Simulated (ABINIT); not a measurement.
**CsH: electron–phonon self-energy of the band edges in ABINIT**

How far do phonons shift the band edges of CsH, and how fast does the sum over wavevectors converge?

Main program and level: ABINIT 10.8.3; DFT LDA, scalar-relativistic, plane waves, PseudoDojo norm-conserving pseudopotentials.

This is a report of a sequence of runs, with most program output left out.

### Step 1. Starting point

Symmetry: Pm-3m, No. 221, cubic system. The conventional cell has a = 3.818 Å, b = 3.818 Å, c = 3.818 Å, α = 90.00°, β = 90.00°, γ = 90.00°. Cs has 8 H at 3.31 Å nearest. H has 8 Cs at 3.31 Å nearest. Farther neighbours are not listed.

As a file:

```cif
data_structure
_symmetry_space_group_name_H-M 'Pm-3m'
_symmetry_Int_Tables_number 221
_cell_length_a 3.8184
_cell_length_b 3.8184
_cell_length_c 3.8184
_cell_angle_alpha 90.000
_cell_angle_beta 90.000
_cell_angle_gamma 90.000
_cell_volume 55.67
loop_
_atom_site_label
_atom_site_type_symbol
_atom_site_symmetry_multiplicity
_atom_site_Wyckoff_symbol
_atom_site_fract_x
_atom_site_fract_y
_atom_site_fract_z
_atom_site_occupancy
Cs1 Cs 1 a 0.00000 0.00000 0.00000 1
H1 H 1 b 0.50000 0.50000 0.50000 1
```

### Step 2. Relaxation

Band edges move by tens of meV for each per cent of volume, so cell and ions are relaxed before anything is read from the bands.

relax.abi

```
# relaxation
ionmov 2
optcell 2
ecutsm 0.5
dilatmx 1.08
ntime 40
tolmxf 2.0d-06
tolvrs 1.0d-14
prtwf 0
prtden 0
chksymtnons 0

# basis, mesh and filling
ecut 37.0
ngkpt 6 6 6
nshiftk 1
shiftk 0.0 0.0 0.0
istwfk *1
occopt 1
nband 5
nstep 100
diemac 9.0
prtebands 0
prtgsr 0

# cell and atoms
acell 7.215746372 7.215746372 7.215746372
rprim 
    1.0 0.0 0.0
    0.0 1.0 0.0
    0.0 0.0 1.0
ntypat 2
znucl 55 1
natom 2
typat 1 2
xred 
    0.0 0.0 0.0
    0.5 0.5 0.5
pp_dirpath "./pseudo"
pseudos "Cs.upf, H.upf"
```

Command:

```
$ OMP_NUM_THREADS=1 mpirun -n 8 abinit relax.abi > relax.log
```

The job ended after 24 s (8 MPI ranks of Arm Neoverse V1, shared host; peak memory 0.09 GiB; 3.1 min of CPU time).

Step by step:

| step | energy less that of the first step (eV) | largest force (eV/Å) | volume (Å³) |
| --- | --- | --- | --- |
| 1 | 0.0000 | 0.0000 | 55.67 |
| 2 | -0.0040 | 0.0000 | 55.34 |
| 3 | -0.0484 | 0.0000 | 46.21 |
| 4 | -0.0529 | 0.0000 | 48.54 |
| 5 | -0.0531 | 0.0000 | 48.12 |
| 6 | -0.0531 | 0.0000 | 48.09 |

| conventional cell, symmetrised | before | after | change |
| --- | --- | --- | --- |
| a (Å) | 3.818 | 3.637 | -4.8 % |
| b (Å) | 3.818 | 3.637 | -4.8 % |
| c (Å) | 3.818 | 3.637 | -4.8 % |
| volume (Å³/atom) | 27.84 | 24.05 | -13.6 % |

Final coordinates:

```cif
data_structure
_symmetry_space_group_name_H-M 'P 1'
_symmetry_Int_Tables_number 1
_cell_length_a 3.6366
_cell_length_b 3.6366
_cell_length_c 3.6366
_cell_angle_alpha 90.000
_cell_angle_beta 90.000
_cell_angle_gamma 90.000
_cell_volume 48.09
loop_
_atom_site_label
_atom_site_type_symbol
_atom_site_fract_x
_atom_site_fract_y
_atom_site_fract_z
_atom_site_occupancy
Cs1 Cs 0.00000 0.00000 0.00000 1
H2 H 0.50000 0.50000 0.50000 1
```

Numbers from this step:

| Item | Value |
| --- | --- |
| free energy | -653.8758 eV |
| volume per atom | 24.05 Å³ |
| pressure | 1.58e-4 GPa |

The cell shrank by 13.6 % in volume.

### Step 3. Ground state

The ground state, with its potential written out for the Sternheimer part of the self-energy.

gs.abi

```
# ground state
tolvrs 1.0d-16
prtden 1
prtwf 1

# basis, mesh and filling
ecut 37.0
ngkpt 8 8 8
nshiftk 1
shiftk 0.0 0.0 0.0
istwfk *1
occopt 1
nband 5
nstep 100
diemac 9.0
prtebands 0
prtgsr 0

# cell and atoms
acell 6.872214375 6.872214375 6.872214375
rprim 
    1.0 0.0 0.0
    0.0 1.0 0.0
    0.0 0.0 1.0
ntypat 2
znucl 55 1
natom 2
typat 1 2
xred 
    0.0 0.0 0.0
    0.5 0.5 0.5
pp_dirpath "./pseudo"
pseudos "Cs.upf, H.upf"

prtpot 1
```

Command:

```
$ OMP_NUM_THREADS=1 mpirun -n 8 abinit gs.abi > gs.log
```

Wall time 6.6 s (8 MPI ranks); peak memory 0.08 GiB; 52 s of CPU time.

Numbers from this step:

* free energy: -653.8760 eV
* pressure: -0.006914 GPa

The run ends at a pressure of -0.01 GPa.

### Step 4. Linear response on the coarse mesh

Phonons and first-order potentials on the 4×4×4 mesh, with the field response for the long-range dipole terms.

dfpt.abi

```
ndtset 11

# common to the responses
getwfk_filepath "gso_WFK"
nqpt 1
kptopt 3
rfphon 1
rfatpol 1 2
rfdir 1 1 1
tolvrs 1.0d-08
prtpot 1
prtwf 0
prepgkk 0

# d/dk
qpt1 0.0 0.0 0.0
kptopt1 2
rfphon1 0
rfelfd1 2
iscf1 -3
tolvrs1 0.0
tolwfr1 1.0d-18
prtwf1 1
prtpot1 0

# zone centre: displacements and field
qpt2 0.0 0.0 0.0
kptopt2 2
rfelfd2 3
getddk2 1

# the other wavevectors
qpt3 0.25 0.0 0.0
qpt4 0.5 0.0 0.0
qpt5 0.25 0.25 0.0
qpt6 0.5 0.25 0.0
qpt7 0.5 0.5 0.0
qpt8 0.25 0.25 0.25
qpt9 0.5 0.25 0.25
qpt10 0.5 0.5 0.25
qpt11 0.5 0.5 0.5
getwfq_filepath3 "gso_WFK"
getwfq_filepath4 "gso_WFK"
getwfq_filepath5 "gso_WFK"
getwfq_filepath6 "gso_WFK"
getwfq_filepath7 "gso_WFK"
getwfq_filepath8 "gso_WFK"
getwfq_filepath9 "gso_WFK"
getwfq_filepath10 "gso_WFK"
getwfq_filepath11 "gso_WFK"

# basis, mesh and filling
ecut 37.0
ngkpt 8 8 8
nshiftk 1
shiftk 0.0 0.0 0.0
istwfk *1
occopt 1
nband 5
nstep 100
diemac 9.0
prtebands 0
prtgsr 0

# cell and atoms
acell 6.872214375 6.872214375 6.872214375
rprim 
    1.0 0.0 0.0
    0.0 1.0 0.0
    0.0 0.0 1.0
ntypat 2
znucl 55 1
natom 2
typat 1 2
xred 
    0.0 0.0 0.0
    0.5 0.5 0.5
pp_dirpath "./pseudo"
pseudos "Cs.upf, H.upf"
```

Command:

```
$ OMP_NUM_THREADS=1 mpirun -n 8 abinit dfpt.abi > dfpt.log
```

It took 15 min on 8 MPI ranks; peak memory 0.14 GiB.

ε∞:

```
4.21 0.00 0.00
0.00 4.21 0.00
0.00 0.00 4.21
```

The ε∞ is isotropic, 4.21.

### Step 5. Bands for the sum, k-mesh 4×4×4

The sum over wavevectors needs wavefunctions at k + q, with a few empty bands.

nscf4_15.abi

```
# bands on the mesh of the sum
iscf -2
getden_filepath "gso_DEN"
tolwfr 1.0d-16
nbdbuf 4
prtwf 1

# basis, mesh and filling
ecut 37.0
ngkpt 4 4 4
nshiftk 1
shiftk 0.0 0.0 0.0
istwfk *1
occopt 1
nband 19
nstep 100
diemac 9.0
prtebands 0
prtgsr 0

# cell and atoms
acell 6.872214375 6.872214375 6.872214375
rprim 
    1.0 0.0 0.0
    0.0 1.0 0.0
    0.0 0.0 1.0
ntypat 2
znucl 55 1
natom 2
typat 1 2
xred 
    0.0 0.0 0.0
    0.5 0.5 0.5
pp_dirpath "./pseudo"
pseudos "Cs.upf, H.upf"
```

Command:

```
$ OMP_NUM_THREADS=1 mpirun -n 8 abinit nscf4_15.abi > nscf4_15.log
```

Elapsed: 9.3 s, on 8 MPI ranks; peak memory 0.07 GiB.

Numbers from this step:

- gap on the mesh of this run: 2.421 eV

### Step 6. The electron–phonon self-energy, k-mesh 4×4×4, fine mesh 4×4×4

The Fan–Migdal and Debye–Waller terms at the band edges. High empty bands enter by the Sternheimer equation, and the divergence of polar coupling at the zone centre is integrated analytically.

eph_q4.abi

```
# electron-phonon self-energy
optdriver 7
eph_task 4
getddb_filepath "merged_DDB"
getdvdb_filepath "merged_DVDB"
getwfk_filepath "nscf4_15o_WFK"
getpot_filepath "gso_POT"
ddb_ngqpt 4 4 4
eph_ngqpt_fine 4 4 4
eph_stern 1
eph_intmeth 1
zcut 0.01 eV
tmesh 0.0 100.0 9
gw_qprange 0
symsigma 1
eph_frohl_ntheta 12
nfreqsp 241
freqspmax 2.4 eV
prtphdos 0
mixprec 1
boxcutmin 1.1
tolwfr 1.0d-14

# basis, mesh and filling
ecut 37.0
ngkpt 4 4 4
nshiftk 1
shiftk 0.0 0.0 0.0
istwfk *1
occopt 1
nband 15
nstep 100
diemac 9.0
prtebands 0
prtgsr 0

# cell and atoms
acell 6.872214375 6.872214375 6.872214375
rprim 
    1.0 0.0 0.0
    0.0 1.0 0.0
    0.0 0.0 1.0
ntypat 2
znucl 55 1
natom 2
typat 1 2
xred 
    0.0 0.0 0.0
    0.5 0.5 0.5
pp_dirpath "./pseudo"
pseudos "Cs.upf, H.upf"
```

mrgddb.in

```
merged_DDB
merged
10
dfpto_DS2_DDB
dfpto_DS3_DDB
dfpto_DS4_DDB
dfpto_DS5_DDB
dfpto_DS6_DDB
dfpto_DS7_DDB
dfpto_DS8_DDB
dfpto_DS9_DDB
dfpto_DS10_DDB
dfpto_DS11_DDB
```

mrgdv.in

```
merged_DVDB
merged
36
dfpto_DS2_POT1
dfpto_DS2_POT4
dfpto_DS3_POT1
dfpto_DS3_POT2
dfpto_DS3_POT4
dfpto_DS3_POT5
dfpto_DS4_POT1
dfpto_DS4_POT2
dfpto_DS4_POT4
dfpto_DS4_POT5
dfpto_DS5_POT1
dfpto_DS5_POT3
dfpto_DS5_POT4
dfpto_DS5_POT6
dfpto_DS6_POT1
dfpto_DS6_POT2
dfpto_DS6_POT3
dfpto_DS6_POT4
dfpto_DS6_POT5
dfpto_DS6_POT6
dfpto_DS7_POT1
dfpto_DS7_POT3
dfpto_DS7_POT4
dfpto_DS7_POT6
dfpto_DS8_POT1
dfpto_DS8_POT4
dfpto_DS9_POT1
dfpto_DS9_POT2
dfpto_DS9_POT4
dfpto_DS9_POT5
dfpto_DS10_POT1
dfpto_DS10_POT3
dfpto_DS10_POT4
dfpto_DS10_POT6
dfpto_DS11_POT1
dfpto_DS11_POT4
```

Command:

```
$ OMP_NUM_THREADS=1 mpirun -n 8 abinit eph_q4.abi > eph_q4.log
```

The job ended after 3.7 s (8 MPI ranks; peak memory 0.09 GiB).

Bands 1 to 5 are filled. Self energy, by row:

| T (K) | k1 | k2 | k3 | band | E_KS (eV) | E_QP (eV) | E_QP - E_KS (eV) | Re Sigma(E_KS) (eV) | Im Sigma(E_KS) (eV) | Z | Fan-Migdal (eV) | Debye-Waller (eV) |
| --- | --- | --- | --- | --- | --- | --- | --- | --- | --- | --- | --- | --- |
| 0 | 0.5 | 0.5 | 0.5 | 5 | 3.532 | 3.746 | 0.214 | 0.234 | -0.001 | 0.913 | -2.542 | 2.776 |
| 0 | 0.5 | 0.5 | 0.5 | 6 | 5.953 | 5.742 | -0.21 | -0.222 | -0.001 | 0.948 | -0.169 | -0.053 |
| 0 | 0.5 | 0.5 | 0.5 | 7 | 5.953 | 5.742 | -0.21 | -0.222 | -0.001 | 0.948 | -0.169 | -0.053 |
| 0 | 0.5 | 0.5 | 0.5 | 8 | 5.953 | 5.742 | -0.21 | -0.222 | -0.001 | 0.948 | -0.169 | -0.053 |
| 300 | 0.5 | 0.5 | 0.5 | 5 | 3.532 | 3.684 | 0.152 | 0.175 | -0.001 | 0.868 | -3.517 | 3.692 |
| 300 | 0.5 | 0.5 | 0.5 | 6 | 5.953 | 5.767 | -0.186 | -0.21 | -0.001 | 0.882 | -0.127 | -0.083 |
| 300 | 0.5 | 0.5 | 0.5 | 7 | 5.953 | 5.767 | -0.186 | -0.21 | -0.001 | 0.882 | -0.127 | -0.083 |
| 300 | 0.5 | 0.5 | 0.5 | 8 | 5.953 | 5.767 | -0.186 | -0.21 | -0.001 | 0.882 | -0.127 | -0.083 |
| 600 | 0.5 | 0.5 | 0.5 | 5 | 3.532 | 3.633 | 0.101 | 0.127 | -0.002 | 0.796 | -5.756 | 5.883 |
| 600 | 0.5 | 0.5 | 0.5 | 6 | 5.953 | 5.784 | -0.169 | -0.21 | -0.002 | 0.805 | -0.071 | -0.138 |
| 600 | 0.5 | 0.5 | 0.5 | 7 | 5.953 | 5.784 | -0.169 | -0.21 | -0.002 | 0.805 | -0.071 | -0.138 |
| 600 | 0.5 | 0.5 | 0.5 | 8 | 5.953 | 5.784 | -0.169 | -0.21 | -0.002 | 0.805 | -0.071 | -0.138 |

Non-adiabatic Allen-Heine-Cardona theory, fixed cell. Shift of the fundamental gap, on the mass shell against temperature:

```csv
temperature (K),"shift of the fundamental gap, on the mass shell (meV)"
0,-456
100,-433
200,-407
300,-385
400,-367
500,-351
600,-337
700,-323
800,-310
```

### Step 7. Self-energy, k-mesh 8×8×8, fine mesh 8×8×8

A denser mesh for the sum, with the potentials interpolated from the coarse one.

eph_q8.abi, as its differences from eph_q4.abi of step 6:

```diff
@@ -5,6 +5,6 @@
 getdvdb_filepath "merged_DVDB"
-getwfk_filepath "nscf4_15o_WFK"
+getwfk_filepath "nscf8_15o_WFK"
 getpot_filepath "gso_POT"
 ddb_ngqpt 4 4 4
-eph_ngqpt_fine 4 4 4
+eph_ngqpt_fine 8 8 8
 eph_stern 1
@@ -25,3 +25,3 @@
 ecut 37.0
-ngkpt 4 4 4
+ngkpt 8 8 8
 nshiftk 1
```

Command:

```
$ OMP_NUM_THREADS=1 mpirun -n 8 abinit eph_q8.abi > eph_q8.log
```

The job ended after 7.1 s (8 MPI ranks; peak memory 0.12 GiB).

Bands 1 to 5 are filled. Self energy, by row:

```csv
T (K),k1,k2,k3,band,E_KS (eV),E_QP (eV),E_QP - E_KS (eV),Re Sigma(E_KS) (eV),Im Sigma(E_KS) (eV),Z,Fan-Migdal (eV),Debye-Waller (eV)
0,0.5,0.5,0.5,5,3.532,3.67,0.138,0.158,-0.001,0.872,-2.617,2.775
0,0.5,0.5,0.5,6,5.953,5.816,-0.137,-0.151,-0.001,0.908,-0.097,-0.053
0,0.5,0.5,0.5,7,5.953,5.816,-0.137,-0.151,-0.001,0.908,-0.097,-0.053
0,0.5,0.5,0.5,8,5.953,5.816,-0.137,-0.151,-0.001,0.908,-0.097,-0.053
300,0.5,0.5,0.5,5,3.532,3.624,0.092,0.112,-0.002,0.818,-3.684,3.796
300,0.5,0.5,0.5,6,5.953,5.823,-0.13,-0.157,-0.002,0.827,-0.073,-0.085
300,0.5,0.5,0.5,7,5.953,5.823,-0.13,-0.157,-0.002,0.827,-0.073,-0.085
300,0.5,0.5,0.5,8,5.953,5.823,-0.13,-0.157,-0.002,0.827,-0.073,-0.085
600,0.5,0.5,0.5,5,3.532,3.593,0.062,0.085,-0.004,0.728,-6.007,6.092
600,0.5,0.5,0.5,6,5.953,5.818,-0.135,-0.185,-0.004,0.728,-0.044,-0.141
600,0.5,0.5,0.5,7,5.953,5.818,-0.135,-0.185,-0.004,0.728,-0.044,-0.141
600,0.5,0.5,0.5,8,5.953,5.818,-0.135,-0.185,-0.004,0.728,-0.044,-0.141
```

Non-adiabatic Allen-Heine-Cardona theory, fixed cell. Shift of the fundamental gap, on the mass shell against temperature:

```
temperature (K)  shift of the fundamental gap, on the mass shell (meV)
              0                                                   -309
            100                                                   -295
            200                                                   -278
            300                                                   -269
            400                                                   -266
            500                                                   -267
            600                                                   -270
            700                                                   -275
            800                                                   -280
```

On the mass shell the zero-point shift moves by +147 meV from the mesh before.

### Step 8. The electron–phonon self-energy, k-mesh 16×16×16, fine mesh 16×16×16

eph_q16.abi, as its differences from eph_q8.abi of step 7:

```diff
@@ -5,6 +5,6 @@
 getdvdb_filepath "merged_DVDB"
-getwfk_filepath "nscf8_15o_WFK"
+getwfk_filepath "nscf16_15o_WFK"
 getpot_filepath "gso_POT"
 ddb_ngqpt 4 4 4
-eph_ngqpt_fine 8 8 8
+eph_ngqpt_fine 16 16 16
 eph_stern 1
@@ -25,3 +25,3 @@
 ecut 37.0
-ngkpt 8 8 8
+ngkpt 16 16 16
 nshiftk 1
```

Command:

```
$ OMP_NUM_THREADS=1 mpirun -n 8 abinit eph_q16.abi > eph_q16.log
```

Elapsed: 21 s, on 8 MPI ranks; peak memory 0.23 GiB.

Bands 1 to 5 are filled; E_QP and Z are left blank where the level sits near a pole and the linearised equation fails. Self energy, by row:

```csv
T (K),k1,k2,k3,band,E_KS (eV),E_QP (eV),E_QP - E_KS (eV),Re Sigma(E_KS) (eV),Im Sigma(E_KS) (eV),Z,Fan-Migdal (eV),Debye-Waller (eV)
0,0.5,0.5,0.5,5,3.532,3.639,0.107,0.134,-0.003,0.794,-2.642,2.776
0,0.5,0.5,0.5,6,5.953,5.848,-0.104,-0.129,-0.002,0.805,-0.076,-0.053
0,0.5,0.5,0.5,7,5.953,5.848,-0.104,-0.129,-0.002,0.805,-0.076,-0.053
0,0.5,0.5,0.5,8,5.953,5.848,-0.104,-0.129,-0.002,0.805,-0.076,-0.053
300,0.5,0.5,0.5,5,3.532,3.597,0.065,0.094,-0.005,0.693,-3.763,3.857
300,0.5,0.5,0.5,6,5.953,-,-,-0.141,-0.013,-,-0.055,-0.086
300,0.5,0.5,0.5,7,5.953,-,-,-0.141,-0.013,-,-0.055,-0.086
300,0.5,0.5,0.5,8,5.953,-,-,-0.141,-0.013,-,-0.055,-0.086
600,0.5,0.5,0.5,5,3.532,-,-,0.095,-0.013,-,-6.119,6.215
600,0.5,0.5,0.5,6,5.953,-,-,-0.177,-0.067,-,-0.033,-0.144
600,0.5,0.5,0.5,7,5.953,-,-,-0.177,-0.067,-,-0.033,-0.144
600,0.5,0.5,0.5,8,5.953,-,-,-0.177,-0.067,-,-0.033,-0.144
```

Non-adiabatic Allen-Heine-Cardona theory, fixed cell. Shift of the fundamental gap, on the mass shell against temperature:

```csv
temperature (K),"shift of the fundamental gap, on the mass shell (meV)"
0,-263
100,-251
200,-238
300,-235
400,-242
500,-255
600,-272
700,-291
800,-313
```

On the mass shell the zero-point shift moves by +46 meV from the mesh before.

### Step 9. Bands for the sum, k-mesh 24×24×24

The geometry of step 5 again, with the k-mesh changed.

nscf24_15.abi, as its differences from nscf4_15.abi of step 5:

```diff
@@ -9,3 +9,3 @@
 ecut 37.0
-ngkpt 4 4 4
+ngkpt 24 24 24
 nshiftk 1
```

The mesh is denser.

Command:

```
$ OMP_NUM_THREADS=1 mpirun -n 8 abinit nscf24_15.abi > nscf24_15.log
```

It took 3.6 min on 8 MPI ranks; peak memory 0.13 GiB.

### Step 10. Self-energy, k-mesh 24×24×24, fine mesh 24×24×24

eph_q24.abi, as its differences from eph_q16.abi of step 8:

```diff
@@ -5,6 +5,6 @@
 getdvdb_filepath "merged_DVDB"
-getwfk_filepath "nscf16_15o_WFK"
+getwfk_filepath "nscf24_15o_WFK"
 getpot_filepath "gso_POT"
 ddb_ngqpt 4 4 4
-eph_ngqpt_fine 16 16 16
+eph_ngqpt_fine 24 24 24
 eph_stern 1
@@ -25,3 +25,3 @@
 ecut 37.0
-ngkpt 16 16 16
+ngkpt 24 24 24
 nshiftk 1
```

Command:

```
$ OMP_NUM_THREADS=1 mpirun -n 8 abinit eph_q24.abi > eph_q24.log
```

Run time: 60 s. Hardware: 8 MPI ranks; peak memory 0.47 GiB; 7.6 min of CPU time.

Bands 1 to 5 are filled; E_QP and Z are left blank where the level sits near a pole and the linearised equation fails. Self energy, by row:

```
T (K)   k1   k2   k3  band  E_KS (eV)  E_QP (eV)  E_QP - E_KS (eV)  Re Sigma(E_KS) (eV)  Im Sigma(E_KS) (eV)      Z  Fan-Migdal (eV)  Debye-Waller (eV)
    0  0.5  0.5  0.5     5      3.532      3.629             0.097                0.131               -0.004  0.737           -2.645              2.776
    0  0.5  0.5  0.5     6      5.953      5.859            -0.094               -0.127               -0.004  0.737           -0.074             -0.053
    0  0.5  0.5  0.5     7      5.953      5.859            -0.094               -0.127               -0.004  0.737           -0.074             -0.053
    0  0.5  0.5  0.5     8      5.953      5.859            -0.094               -0.127               -0.004  0.737           -0.074             -0.053
  300  0.5  0.5  0.5     5      3.532      3.588             0.056                 0.09               -0.007   0.62           -3.789              3.879
  300  0.5  0.5  0.5     6      5.953      5.853              -0.1               -0.138               -0.011   0.72           -0.051             -0.087
  300  0.5  0.5  0.5     7      5.953      5.853              -0.1               -0.138               -0.011   0.72           -0.051             -0.087
  300  0.5  0.5  0.5     8      5.953      5.853              -0.1               -0.138               -0.011   0.72           -0.051             -0.087
  600  0.5  0.5  0.5     5      3.532          -                 -                0.084               -0.026      -           -6.174              6.258
  600  0.5  0.5  0.5     6      5.953          -                 -               -0.165               -0.042      -            -0.02             -0.145
  600  0.5  0.5  0.5     7      5.953          -                 -               -0.165               -0.042      -            -0.02             -0.145
  600  0.5  0.5  0.5     8      5.953          -                 -               -0.165               -0.042      -            -0.02             -0.145
```

Non-adiabatic Allen-Heine-Cardona theory, fixed cell. Shift of the fundamental gap, on the mass shell against temperature:

```csv
temperature (K),"shift of the fundamental gap, on the mass shell (meV)"
0,-258
100,-246
200,-233
300,-228
400,-231
500,-238
600,-249
700,-263
800,-277
```

On the mass shell the zero-point shift moves by +5 meV from the mesh before.

### Step 11. Self-energy on 24×24×24, no Fröhlich term, k-mesh 24×24×24, fine mesh 24×24×24

eph_q24-nofrohl.abi, as its differences from eph_q24.abi of step 10:

```diff
@@ -15,3 +15,3 @@
 symsigma 1
-eph_frohl_ntheta 12
+eph_frohl_ntheta 0
 nfreqsp 241
```

Command:

```
$ OMP_NUM_THREADS=1 mpirun -n 8 abinit eph_q24-nofrohl.abi > eph_q24-nofrohl.log
```

Elapsed: 58 s, on 8 MPI ranks; peak memory 0.47 GiB; 7.4 min of CPU time.

Numbers from this step:

```yaml
zero_point_shift_linearised: -143 meV
zero_point_shift_on_the_mass_shell: -194 meV
valence_shift: 99 meV, on the mass shell, 0 K
conduction_shift: -95 meV, on the mass shell, 0 K
gap_shift_at_300_k: -164 meV
```

Bands 1 to 5 are filled; E_QP and Z are left blank where the level sits near a pole and the linearised equation fails. Self energy, by row:

| T (K) | k1 | k2 | k3 | band | E_KS (eV) | E_QP (eV) | E_QP - E_KS (eV) | Re Sigma(E_KS) (eV) | Im Sigma(E_KS) (eV) | Z | Fan-Migdal (eV) | Debye-Waller (eV) |
| --- | --- | --- | --- | --- | --- | --- | --- | --- | --- | --- | --- | --- |
| 0 | 0.5 | 0.5 | 0.5 | 5 | 3.532 | 3.605 | 0.073 | 0.099 | -0.004 | 0.737 | -2.677 | 2.776 |
| 0 | 0.5 | 0.5 | 0.5 | 6 | 5.953 | 5.882 | -0.07 | -0.095 | -0.004 | 0.737 | -0.042 | -0.053 |
| 0 | 0.5 | 0.5 | 0.5 | 7 | 5.953 | 5.882 | -0.07 | -0.095 | -0.004 | 0.737 | -0.042 | -0.053 |
| 0 | 0.5 | 0.5 | 0.5 | 8 | 5.953 | 5.882 | -0.07 | -0.095 | -0.004 | 0.737 | -0.042 | -0.053 |
| 300 | 0.5 | 0.5 | 0.5 | 5 | 3.532 | 3.568 | 0.036 | 0.058 | -0.007 | 0.62 | -3.821 | 3.879 |
| 300 | 0.5 | 0.5 | 0.5 | 6 | 5.953 | 5.876 | -0.077 | -0.106 | -0.011 | 0.72 | -0.02 | -0.087 |
| 300 | 0.5 | 0.5 | 0.5 | 7 | 5.953 | 5.876 | -0.077 | -0.106 | -0.011 | 0.72 | -0.02 | -0.087 |
| 300 | 0.5 | 0.5 | 0.5 | 8 | 5.953 | 5.876 | -0.077 | -0.106 | -0.011 | 0.72 | -0.02 | -0.087 |
| 600 | 0.5 | 0.5 | 0.5 | 5 | 3.532 | - | - | 0.052 | -0.026 | - | -6.206 | 6.258 |
| 600 | 0.5 | 0.5 | 0.5 | 6 | 5.953 | - | - | -0.134 | -0.042 | - | 0.012 | -0.145 |
| 600 | 0.5 | 0.5 | 0.5 | 7 | 5.953 | - | - | -0.134 | -0.042 | - | 0.012 | -0.145 |
| 600 | 0.5 | 0.5 | 0.5 | 8 | 5.953 | - | - | -0.134 | -0.042 | - | 0.012 | -0.145 |

Non-adiabatic Allen-Heine-Cardona theory, fixed cell. Shift of the fundamental gap, on the mass shell against temperature:

```
temperature (K)  shift of the fundamental gap, on the mass shell (meV)
              0                                                   -194
            100                                                   -182
            200                                                   -169
            300                                                   -164
            400                                                   -167
            500                                                   -174
            600                                                   -186
            700                                                   -199
            800                                                   -213
```

This run: without the analytic Froehlich term at the zone centre.

Side by side:

| quantity | this run | reference run on the same mesh | difference |
| --- | --- | --- | --- |
| zero-point shift on the mass shell (meV) | -194 | -258 | 64 |
| valence shift (meV, on the mass shell, 0 K) | 99 | 131 | -32 |
| conduction shift (meV, on the mass shell, 0 K) | -95 | -127 | 32 |
| gap shift at 300 K (meV) | -164 | -228 | 64 |

The two runs differ clearly in the gap shift at 300 K: -164 meV against -228 meV.

(Part 1 of 2 ends here.)

[Launcher and loader lines and one remark on files are left out of these logs.]

[Logs are printed without paths, hosts, clocks, repeated set-up lines and the standing remarks that a program may print on its own settings, such as how far it seeks lower states.]

[Hosts, paths, dates, database ids (printed as entryN), source tags and the programs' standing remarks are cut or masked in the printed files.]
